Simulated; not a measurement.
# SrCoO3 (Pm-3m): Hubbard U and Hund's J by constrained RPA

How strongly is the local Coulomb interaction screened in SrCoO3 (Pm-3m)?

Main program and level: unnamed code; non-magnetic LDA, then constrained RPA, plane waves, PAW.

**1. Set-up**

Symmetry: Pm-3m, No. 221, cubic system. Conventional cell: a = 3.829 Å, b = 3.829 Å, c = 3.829 Å, α = 90.00°, β = 90.00°, γ = 90.00°. Nearest to Sr lie 12 O at 2.71 Å. Nearest to Co lie 6 O at 1.91 Å. O has 2 Co at 1.91 Å and 4 Sr at 2.71 Å nearest. Farther neighbours and most contacts between anions are not listed.

Structure file:

```cif
data_structure
_symmetry_space_group_name_H-M 'Pm-3m'
_symmetry_Int_Tables_number 221
_cell_length_a 3.8289
_cell_length_b 3.8289
_cell_length_c 3.8289
_cell_angle_alpha 90.000
_cell_angle_beta 90.000
_cell_angle_gamma 90.000
_cell_volume 56.13
loop_
_atom_site_label
_atom_site_type_symbol
_atom_site_symmetry_multiplicity
_atom_site_Wyckoff_symbol
_atom_site_fract_x
_atom_site_fract_y
_atom_site_fract_z
_atom_site_occupancy
Sr1 Sr 1 a 0.00000 0.00000 0.00000 1
Co1 Co 1 b 0.50000 0.50000 0.50000 1
O1 O 3 c 0.00000 0.50000 0.50000 1
```

The cell and positions come from the Crystallography Open Database and are kept as given unless a step says otherwise. The program's search for lower electronic states was switched off, so nothing shows that the state found is the lowest. The default PAW set here is soft_2. Its files were made with PBE.

**2. LDA bands and orbital weights**

This step: DFT, LDA, plane waves, PAW.

input.yaml

```yaml
crystal:
  lattice:
    - [0.0, 0.0, -3.8289]
    - [0.0, -3.8289, 0.0]
    - [-3.8289, 0.0, 0.0]
  atoms:
    - { symbol: Sr, position: [0.0, 0.0, 0.0] }
    - { symbol: Co, position: [0.5, 0.5, 0.5] }
    - { symbol: O, position: [0.5, 0.5, 0.0] }
    - { symbol: O, position: [0.0, 0.5, 0.5] }
    - { symbol: O, position: [0.5, 0.0, 0.5] }
kpoints:
  mp_grid: { grid: [6, 6, 6] }
  band_path:
    path:
      - [[0.0, 0.0, 0.0], [0.0, 0.5, 0.0], [0.5, 0.5, 0.0], [0.0, 0.0, 0.0], [0.5, 0.5, 0.5], [0.0, 0.5, 0.0]]
      - [[0.5, 0.5, 0.5], [0.5, 0.5, 0.0]]
    npoints: 10
hamiltonian:
  xc: lda
scf:
  occupations: { method: gaussian, width: 0.08 }
  n_extra_bands: 19
  max_iter: 150
  lower_state_search: "off"
output:
  eigenvalues: true
  fatbands: true
  write_density: true
  write_potential: true
  elf: true
  volumetric_format: npy
```

On the command line:

```console
dft run input.yaml --threads 4 --pin off --max-ram 9216MiB --backend cpu --events-out ev --progress --plain --runs-dir out
```

Numbers of over 12 decimals in the logs are rounded to 6 here.

Log:

```text
scf.n_extra_bands = 19 over 23 filled bands (N_el = 45.0): the run solves 42 bands
Engine: dft, x86_64-unknown-linux-gnu
Pseudopotentials: kind: paw
Pseudopotential: Sr, paw, valence charge 10, recommended cutoff 420 eV (normal), Sr.paw
Pseudopotential: Co, paw, valence charge 17, recommended cutoff 420 eV (normal), Co.paw
Pseudopotential: O, paw, valence charge 6, recommended cutoff 420 eV (normal), O.paw
Functional definition: SPW92
  exchange = slater_x
  correlation = pw_c
Crystal: 5 atoms, lattice volume = 56.133 Å³
Basis set: ecut = 420 eV, 1045 PW (Γ)
Bands: 42, of which v1, the nominal top of the filled ones, is band 23 counted from 1 (22 counted from 0)
Symmetry: 48 space group operations
Space group: Pm-3m (ITA 221), of the structure as read, at distance tolerance 3.8e-5 Å
k-points: 20 of 216
Non-local potential: Sr, projectors of the file, l = 0: 3, l = 1: 2, l = 2: 2
Non-local potential: Co, projectors of the file, l = 0: 3, l = 1: 2, l = 2: 3, l = 3: 1
Non-local potential: O, projectors of the file, l = 0: 2, l = 1: 2, l = 2: 1
PAW form: soft (Blöchl's): semilocal exchange-correlation on the pseudo side does not see the compensation charge
PAW frozen core: Sr, regenerated for the run's functional, and the local potential with it (the file was generated under x = pbe(κ = 0.804, μ = 0.219515), c = pbe(β = 0.066725))
PAW frozen core: Co, regenerated for the run's functional, and the local potential with it (the file was generated under x = pbe(κ = 0.804, μ = 0.219515), c = pbe(β = 0.066725))
PAW frozen core: O, regenerated for the run's functional, and the local potential with it (the file was generated under x = pbe(κ = 0.804, μ = 0.219515), c = pbe(β = 0.066725))
PAW one-centre angular grid: Sr, 110 points (default); XC on 64 Gauss nodes
PAW one-centre angular grid: Co, 590 points (default); XC on 64 Gauss nodes
PAW one-centre angular grid: O, 110 points (default); XC on 64 Gauss nodes
Initial density: superposition of atomic densities (neutral atoms: chi_scale 0, normalization atom), corrected by the library's trained network
Initial wavefunctions: pseudopotential atomic-orbital guess
Functional: x = slater, c = lda
SCF iter   1: F=—  HF=-10174.020784 eV  |F-HF|=—  |Δ(HF+E_count)|=         —  Δρ=3.25e-2  dr2=5.59e-1  ethr=1.77e-3  ⟨swp⟩=7.4  Hψ=4126  notcnv=0  defer=177
preconditioner: auto → Kerker (q_TF=auto, 2.630 Å⁻¹)  [metal: Δε(μ)=0.017 eV  Ē_g=19.759 eV  σ=0.080 eV  W_gap=0.12  n_scr=18 (ndim 8)  ℏωp=29.3 eV  f_vac=0.000  D(μ)=11.56/eV (n_scr^D=202)]
SCF iter   2: F=—  HF=-10173.979793 eV  |F-HF|=—  |Δ(HF+E_count)|=   4.10e-2  Δρ=2.03e-2  dr2=2.24e-1  ethr=1.24e-3  ⟨swp⟩=1.9  Hψ=1030  notcnv=0  defer=207
SCF iter   3: F=—  HF=-10173.955553 eV  |F-HF|=—  |Δ(HF+E_count)|=   2.42e-2  Δρ=2.35e-3  dr2=1.93e-3  ethr=4.98e-4  ⟨swp⟩=1.9  Hψ=799  notcnv=0  defer=216
SCF iter   4: F=—  HF=-10173.955315 eV  |F-HF|=—  |Δ(HF+E_count)|=   2.37e-4  Δρ=4.72e-4  dr2=9.66e-5  ethr=4.30e-6  ⟨swp⟩=2.0  Hψ=882  notcnv=0  defer=216
SCF iter   5: F=—  HF=-10173.955286 eV  |F-HF|=—  |Δ(HF+E_count)|=   2.90e-5  Δρ=1.86e-4  dr2=1.67e-5  ethr=2.15e-7  ⟨swp⟩=2.0  Hψ=1040  notcnv=0  defer=216
SCF iter   6: F=—  HF=-10173.955285 eV  |F-HF|=—  |Δ(HF+E_count)|=   1.05e-6  Δρ=8.55e-5  dr2=4.62e-6  ethr=3.72e-8  ⟨swp⟩=2.6  Hψ=1011  notcnv=0  defer=216
SCF iter   7: F=—  HF=-10173.955285 eV  |F-HF|=—  |Δ(HF+E_count)|=   6.33e-7  Δρ=2.77e-5  dr2=8.19e-7  ethr=1.03e-8  ⟨swp⟩=1.0  Hψ=624  notcnv=0  defer=216
SCF iter   8: F=-10173.955284 eV  HF=-10173.955284 eV  |F-HF|=4.26e-8  |Δ(HF+E_count)|=   2.81e-7  Δρ=6.61e-6  dr2=4.97e-8  ethr=2.22e-10  ⟨swp⟩=9.9  Hψ=4321  notcnv=0
SCF 1 converged in 8 iterations: F = -10173.955284 eV  dr2 = 4.97e-8
  greatest PAW one-centre occupation: 1.001 electrons in one spin orbital (limit 2), on the Co atom at site 1 (counted from 0), in its partial waves of l = 0
NSCF: frozen V_eff on 62 k-points
SCF converged after 8 iterations
Free energy (F): -10173.955284 eV
Harris-Foulkes:  -10173.955284 eV  (|F-HF|=4.26e-8)
Internal energy: -10173.922015 eV  (E = F + TS)
E sigma→0 (E₀):  -10173.938650 eV
Entropy (-TS):   -0.033269 eV (-6.654 meV/atom)
Fermi energy:    9.931446 eV
--- Per-component energies (eV) ---
  E_band       = -407.335284
  E_kinetic    = 1212.439135
  E_local      = -5369.553449  (includes V_loc(G=0)·N_el)
  E_nonlocal   = 809.054006
  E_hartree    = 2105.485618
  E_xc         = -545.523136
  E_vxc        = -644.570619  (∫ρ·V_xc dr)
  E_paw        = -4481.194402  (= ΣΔE_a)
  E_vpaw       = -625.694168  (= ΣTr[D̂ρ^β])
  E_aug_tail   = 0.007268  (compensation charges beyond the density's cutoff)
  E_ewald      = -3905.640205
  E_core_change = 1.003150  (= ΣΔE_core)
  E_smearing   = -0.033269  (= −TS)
  E_closure    = 0.000000  (closes the sum)
  Σ components = -10173.955284   (vs F -10173.955284, Δ=0.00e0)
--- Band table (eV; the first three rows and the last of 20) ---
  k-point 0: bands = [... 19 lower, 8.5179, 9.1545, 9.1545, 9.2149, 9.2149, 9.2149, 15.3770, 15.3770, ... 15 higher]
  k-point 1: bands = [... 19 lower, 8.8020, 8.8020, 9.1580, 9.4336, 9.4336, 10.2332, 15.8517, 15.8704, ... 15 higher]
  k-point 2: bands = [... 19 lower, 8.7397, 8.7397, 9.1617, 9.9225, 9.9225, 11.0588, 16.8575, 16.9545, ... 15 higher]
  k-point 19: bands = [... 19 lower, 9.7109, 10.1795, 10.1795, 10.1795, 13.3810, 13.3810, 17.0925, 17.0925, ... 15 higher]
```

Run time: 2.3 s. Hardware: 4 threads of Intel Xeon Platinum 8259CL at 2.50GHz (Skylake/Cascade Lake), shared host; peak memory 0.44 GiB.

Reading the cycles: dr2 is the Hartree energy of the density residual (eV), the measure of convergence; HF is the Harris–Foulkes estimate of the energy, which meets the free energy F at convergence.

Electronic bands along the path, in eV, zero at the Fermi level:

```
    point  band 19  band 20  band 21  band 22  band 23  band 24  band 25  band 26
        Γ    -1.41    -1.41    -0.78    -0.78    -0.72    -0.72    -0.72     5.45
  halfway    -1.79    -1.14    -1.14    -0.77    -0.24    -0.24     0.77     6.43
        X    -1.77    -1.25    -1.25    -0.77     0.20     0.20     1.43     7.44
  halfway    -1.86    -1.07    -0.43     0.02     0.03     0.09     2.48     7.90
        M    -1.80    -0.31    -0.08     0.01     0.01     0.16     3.44     8.23
  halfway    -1.71    -1.04    -0.47    -0.39    -0.31    -0.04     1.75     6.99
        Γ    -1.41    -1.41    -0.78    -0.78    -0.72    -0.72    -0.72     5.45
  halfway    -1.31    -0.85    -0.48    -0.30    -0.30     1.71     1.71     7.63
        R    -0.22    -0.22     0.25     0.25     0.25     3.45     3.45     7.16
  halfway    -1.15    -0.89    -0.27    -0.03     0.14     1.64     2.68     8.17
        X    -1.77    -1.25    -1.25    -0.77     0.20     0.20     1.43     7.44
jump to R    -0.22    -0.22     0.25     0.25     0.25     3.45     3.45     7.16
  halfway    -0.95    -0.27     0.07     0.11     0.11     2.04     3.45     7.70
        M    -1.80    -0.31    -0.08     0.01     0.01     0.16     3.44     8.23
```

Of the projections kept (Co 3d, O 2p), the largest for each band there; the rest of the weight can lie on other orbitals:

```
point     band 19    band 20     band 21     band 22     band 23     band 24     band 25    band 26
    Γ   O 2p 0.99  O 2p 0.99  Co 3d 0.90  Co 3d 0.90   O 2p 0.98   O 2p 0.98   O 2p 0.98          -
    X  Co 3d 1.00  O 2p 0.98   O 2p 0.98  Co 3d 0.91   O 2p 0.51   O 2p 0.51  Co 3d 0.56  O 2p 0.07
    M   O 2p 0.95  O 2p 0.99  Co 3d 0.70  Co 3d 0.55  Co 3d 0.55  Co 3d 0.73   O 2p 0.56  O 2p 0.04
    Γ   O 2p 0.99  O 2p 0.99  Co 3d 0.90  Co 3d 0.90   O 2p 0.98   O 2p 0.98   O 2p 0.98          -
    R   O 2p 1.00  O 2p 1.00  Co 3d 0.61  Co 3d 0.61  Co 3d 0.61   O 2p 0.56   O 2p 0.56          -
    X  Co 3d 1.00  O 2p 0.98   O 2p 0.98  Co 3d 0.91   O 2p 0.51   O 2p 0.51  Co 3d 0.56  O 2p 0.07
```

ELF in the ac plane at fractional y = 0.500, with atoms of Co and O within 0.2 Å of it. It is the smooth field of the valence electrons, not physical close to the nuclei.

Ten even steps from '0' (0.02) to '9' (0.97), each cell a mean:
```
00147865786300
00025777774100
32102455431013
76310111110146
88621233311378
67731478731477
35741599831575
57731489731576
88621245421478
77410111110257
53101234321024
10014677763101
00037875786200
00157853687300
```
Columns run along a (3.8 Å), rows up along c (3.8 Å). Atoms in or near the plane, at fractional coordinates: Co at (0.50, 0.50), O at (0.50, 0.00), O at (0.00, 0.50).

Electrostatic potential energy in the ac plane at fractional y = 0.500, with atoms of Co and O within 0.2 Å of it. With pseudopotentials it is smooth inside the atoms' cores, unlike the true potential.

Ten even steps from '_' (-52 eV) to '@' (15 eV), each cell a mean:
```
@@@@@@@@@@++--..--**@@@@@@@@
@@@@@@@@@@##++==++%%@@@@@@@@
@@@@@@@@@@@@%%%%%%@@@@@@@@@@
@@@@@@@@@@%%##**##%%@@@@@@@@
**##@@@@%%++--::--**%%@@%%**
::--##%%**::______--##%%++--
__::++%%++..______::**%%==..
..--**%%**::______--##%%++--
==**%%@@##==::..::++%%@@##++
@@@@@@@@@@##**++**%%@@@@@@@@
@@@@@@@@@@@@%%%%%%@@@@@@@@@@
@@@@@@@@@@%%**++##@@@@@@@@@@
@@@@@@@@@@**--::--##@@@@@@@@
@@@@@@@@@@==..__::**@@@@@@@@
```
Columns run along a (3.8 Å; values clipped at the 3rd and 97th percentile), rows up along c (3.8 Å). Atoms in or near the plane, at fractional coordinates: Co at (0.50, 0.50), O at (0.50, 0.00), O at (0.00, 0.50).

**3. Constrained RPA: Co d + anion p, bands v12 to c2, 4×4×4 mesh, medium accuracy**

Constrained RPA screens the interaction with every transition except those inside the target bands, which a later many-body model would treat itself.

This step: constrained RPA on LDA, plane waves, PAW.

input.yaml, the sections that differ from step 2:

```yaml
kpoints:
  mp_grid: { grid: [6, 6, 6] }
output:
  crpa:
    kmesh: [4, 4, 4]
    target_bands: [v12, c2]
    projections: [{ species: Co, l: d, shell: 3 }, { species: O, l: p, shell: 2 }]
  local_orbitals:
    kmesh: [8, 8, 8]
    orbitals: [{ species: Co, l: d, shell: 3 }, { species: O, l: p, shell: 2 }]
    window: { bands: [v12, c2] }
    seedname: lo
# crystal, hamiltonian, scf: as in step 2
```

Log:

```text
[...]
Crystal: 5 atoms, lattice volume = 56.133 Å³
Basis set: ecut = 420 eV, 1045 PW (Γ)
Bands: 42, of which v1, the nominal top of the filled ones, is band 23 counted from 1 (22 counted from 0)
Symmetry: 48 space group operations
[...]
k-points: 20 of 216
[...]
SCF iter   1: F=—  HF=-10174.020783 eV  |F-HF|=—  |Δ(HF+E_count)|=         —  Δρ=3.25e-2  dr2=5.59e-1  ethr=1.77e-3  ⟨swp⟩=7.4  Hψ=4126  notcnv=0  defer=177
[...]
SCF iter   8: F=-10173.955284 eV  HF=-10173.955284 eV  |F-HF|=4.26e-8  |Δ(HF+E_count)|=   2.81e-7  Δρ=6.61e-6  dr2=4.97e-8  ethr=2.22e-10  ⟨swp⟩=9.9  Hψ=4302  notcnv=0
SCF 1 converged in 8 iterations: F = -10173.955284 eV  dr2 = 4.97e-8
[...]
NSCF: frozen V_eff on 38 k-points
[...]
cRPA screening: q 1/64
cRPA screening: q 2/64
cRPA screening: q 8/64 (q-point 3)
cRPA screening: q 11/64 (q-point 6)
cRPA screening: q 17/64 (q-point 7)
cRPA screening: q 29/64 (q-point 8)
cRPA screening: q 35/64 (q-point 11)
cRPA screening: q 38/64 (q-point 22)
cRPA screening: q 40/64 (q-point 23)
cRPA screening: q 46/64 (q-point 24)
cRPA screening: q 52/64 (q-point 27)
cRPA screening: q 58/64 (q-point 28)
cRPA screening: q 64/64 (q-point 43)
SCF converged after 8 iterations
Free energy (F): -10173.955284 eV
[...]
Internal energy: -10173.922015 eV  (E = F + TS)
E sigma→0 (E₀):  -10173.938650 eV
Entropy (-TS):   -0.033269 eV (-6.654 meV/atom)
Fermi energy:    9.931446 eV
[...]
--- Band table (eV; the first three rows and the last of 20) ---
  k-point 0: bands = [... 19 lower, 8.5179, 9.1545, 9.1545, 9.2149, 9.2149, 9.2149, 15.3770, 15.3770, ... 15 higher]
  k-point 1: bands = [... 19 lower, 8.8020, 8.8020, 9.1580, 9.4336, 9.4336, 10.2332, 15.8517, 15.8704, ... 15 higher]
  k-point 2: bands = [... 19 lower, 8.7397, 8.7397, 9.1617, 9.9225, 9.9225, 11.0588, 16.8575, 16.9545, ... 15 higher]
  k-point 19: bands = [... 19 lower, 9.7109, 10.1795, 10.1795, 10.1795, 13.3810, 13.3810, 17.0925, 17.0925, ... 15 higher]
--- cRPA (band scheme, projected local orbitals): target bands 12..25 (1-based), 14 Wannier function(s), 4×4×4 mesh, 50 bands' worth read of 55 solved, ecut_chi 136.0 eV, v(q+G=0) probe_charge, pair densities all_electron ---
  bands read: the sum over 50 bands ends inside a degenerate multiplet in 1 slot, whose members it reads at an even weight; the widest, k=42: bands 49 to 51 (counted from 1) at 2/3 each
  χ-basis size per q: N_G = 196..216
  window electrons = 23.0000, filled by tetrahedron_uncorrected; constrained ε̄⁻¹(q = 0, 0) head = 0.359168; min gauge Gram eig = 0.7678
  Kanamori averages over each shell's own Wannier functions (sites counted from 0, functions from 1):
  Each shell's averages of U are screened by what lies outside the whole window alone: parameters of one model of all the shells.
    Site 1, 3D, 5 of 5 d orbitals (Wannier functions 1, 2, 3, 4, 5; wannier90's mr 1, 2, 3, 4, 5):
      screened: U = 11.4174 eV, U' = 9.8711 eV, J = 0.7786 eV
      screened, to within: U = 2.3e-2 eV, U' = 2.3e-2 eV, J = 1.2e-3 eV
      bare: V = 26.0135 eV, V' = 24.1644 eV, J = 0.9174 eV
    Site 2, 2P, 3 of 3 p orbitals (Wannier functions 6, 7, 8; wannier90's mr 1, 2, 3):
      screened: U = 7.7213 eV, U' = 6.2864 eV, J = 0.7116 eV
      screened, to within: U = 1.1e-2 eV, U' = 1.1e-2 eV, J = 9.6e-4 eV
      bare: V = 18.9741 eV, V' = 17.1491 eV, J = 0.9043 eV
    Site 3, 2P, 3 of 3 p orbitals (Wannier functions 9, 10, 11; wannier90's mr 1, 2, 3):
      screened: U = 7.7213 eV, U' = 6.2864 eV, J = 0.7116 eV
      screened, to within: U = 1.1e-2 eV, U' = 1.1e-2 eV, J = 9.6e-4 eV
      bare: V = 18.9741 eV, V' = 17.1491 eV, J = 0.9043 eV
    Site 4, 2P, 3 of 3 p orbitals (Wannier functions 12, 13, 14; wannier90's mr 1, 2, 3):
      screened: U = 7.7213 eV, U' = 6.2864 eV, J = 0.7116 eV
      screened, to within: U = 1.1e-2 eV, U' = 1.1e-2 eV, J = 9.6e-4 eV
      bare: V = 18.9741 eV, V' = 17.1491 eV, J = 0.9043 eV
  Hermiticity witness max|P − P†| over intra, direct and exchange elements: 1.78e-14 eV (screened), 7.11e-15 eV (bare)
  Reality witness max|Im| over intra, direct and exchange elements: 3.48e-8 eV (screened), 1.49e-8 eV (bare)
```

Wall time 2.4 min (4 threads); peak memory 0.76 GiB; 8.9 min of CPU time.

This step gave:

- U: 11.42 eV
- U prime (inter-orbital): 9.871 eV
- J: 0.7786 eV
- bare V: 26.01 eV
- bare J: 0.9174 eV
- stated bound on U: 0.02299 eV
- U over bare V: 0.4389
- electrons in the window: 23.00
- head of the constrained inverse dielectric matrix: 0.3592
- least eigenvalue of the projection's overlap: 0.7678
- target functions: 14
- bands in the sums: 50
- r.m.s. miss of the model bands: 1.41e-4 eV
- width of the target bands: 10.24 eV
- weight of the projected orbitals in the window: 0.9566

On the Co d shell, screening brings the on-site interaction from 26.0 eV down to U = 11.42 eV.

Kanamori averages over each shell's functions. Crpa shells, by row:

```
site  element  shell  orbitals  U (eV)  U' (eV)  J (eV)  bare V (eV)  bare V' (eV)  bare J (eV)  bound on U (eV)
   2       Co     3D         5   11.42    9.871  0.7786        26.01         24.16       0.9174          0.02299
   3        O     2P         3   7.721    6.286  0.7116        18.97         17.15       0.9043          0.01073
   4        O     2P         3   7.721    6.286  0.7116        18.97         17.15       0.9043          0.01073
   5        O     2P         3   7.721    6.286  0.7116        18.97         17.15       0.9043          0.01073
```

Projected local orbitals of the target window. Electronic bands along the path, in eV, zero at the Fermi level; # counts the bands kept:

```
    point     #8     #9    #10    #11    #12    #13    #14
        Γ  -1.41  -1.41  -0.78  -0.78  -0.72  -0.72  -0.72
  halfway  -1.79  -1.14  -1.14  -0.77  -0.24  -0.24   0.77
        X  -1.77  -1.25  -1.25  -0.77   0.20   0.20   1.43
  halfway  -1.86  -1.07  -0.43   0.02   0.03   0.09   2.48
        M  -1.80  -0.31  -0.08   0.01   0.01   0.16   3.44
  halfway  -1.71  -1.04  -0.47  -0.39  -0.31  -0.04   1.75
        Γ  -1.41  -1.41  -0.78  -0.78  -0.72  -0.72  -0.72
  halfway  -1.31  -0.85  -0.48  -0.30  -0.30   1.71   1.71
        R  -0.22  -0.22   0.25   0.25   0.25   3.45   3.45
  halfway  -1.15  -0.89  -0.27  -0.03   0.14   1.64   2.68
        X  -1.77  -1.25  -1.25  -0.77   0.20   0.20   1.43
jump to R  -0.22  -0.22   0.25   0.25   0.25   3.45   3.45
  halfway  -0.95  -0.27   0.07   0.11   0.11   2.04   3.45
        M  -1.80  -0.31  -0.08   0.01   0.01   0.16   3.44
```

The same for Kohn-Sham, solved directly:

```
point     #8     #9    #10    #11    #12    #13    #14
    Γ  -1.41  -1.41  -0.78  -0.78  -0.72  -0.72  -0.72
    X  -1.77  -1.25  -1.25  -0.77   0.20   0.20   1.43
    M  -1.80  -0.31  -0.08   0.01   0.01   0.16   3.44
    Γ  -1.41  -1.41  -0.78  -0.78  -0.72  -0.72  -0.72
    R  -0.22  -0.22   0.25   0.25   0.25   3.45   3.45
    X  -1.77  -1.25  -1.25  -0.77   0.20   0.20   1.43
    R  -0.22  -0.22   0.25   0.25   0.25   3.45   3.45
    M  -1.80  -0.31  -0.08   0.01   0.01   0.16   3.44
```

Onsite levels, by row:

```
   orbital  level less Fermi level (eV)
   Co2 dz2                       -1.166
   Co2 dxz                       -1.653
   Co2 dyz                       -1.653
Co2 dx2-y2                       -1.166
   Co2 dxy                       -1.653
     O3 pz                       -1.899
     O3 px                       -2.947
     O3 py                       -1.899
     O4 pz                       -2.947
     O4 px                       -1.899
     O4 py                       -1.899
     O5 pz                       -1.899
     O5 px                       -1.899
     O5 py                       -2.947
```

Largest distinct elements between sites. Hoppings, by row:

```
      from          to    cell  distance (Å)   t (eV)
   Co2 dz2       O4 pz   0 0 0         1.914    1.775
     O5 py  Co2 dx2-y2   0 0 0         1.914   -1.537
   Co2 dz2       O3 px   0 0 1         1.914   0.8874
   Co2 dyz       O5 pz   0 0 0         1.914  -0.8445
     O5 py       O3 px   0 0 0         2.707  -0.5394
     O3 pz       O4 px   1 0 0         2.707   0.3559
     O3 px       O4 px   0 0 0         2.707   0.3209
   Co2 dz2     Co2 dz2   1 0 0         3.829   0.1269
     O3 px       O3 px  0 0 -1         3.829  -0.1163
Co2 dx2-y2  Co2 dx2-y2   0 1 0         3.829    0.095
     O4 py       O4 py   1 0 0         3.829   -0.082
     O3 pz       O3 pz  1 -1 0         5.415   0.0785
```

**4. Outcome**

```json
{
 "Co d + anion p": "U 11.42 eV, U′ 9.87 eV, J 0.78 eV, bare V 26.0 eV",
 "method": "constrained RPA on non-magnetic LDA, 4×4×4 mesh, static; search for lower states off"
}
```

For Co d + anion p, screening cuts the on-site interaction from 26.01 eV to 11.42 eV (44 %), while J goes only from 0.92 eV to 0.78 eV: the monopole is screened far more than the multipoles. U − 2J differs from U′ by −0.01 eV, so the Kanamori relation holds well. The parent state is non-magnetic and the interaction static (zero frequency); U depends on the window and the orbitals, so it belongs to this model alone. The bands cross the Fermi level under this constraint, which need not be the crystal's state: magnetic order, correlation or a lattice distortion may open a gap. A window that holds the anion p bands defines a model with explicit ligands; its U belongs to that model and is not the U of DFT+U.

[Paths, hosts, dates, memory and timing lines, banners, echoed tables and standing remarks are left out of the program output.]

[Logs are printed without paths, hosts, clocks, repeated set-up lines and the standing remarks that a program may print on its own settings, such as how far it seeks lower states.]

[Runs of the session that timed out or met a known fault of the program may be left out.]

[Hosts, paths, dates, database ids (printed as entryN), source tags and the programs' standing remarks are cut or masked in the printed files.]
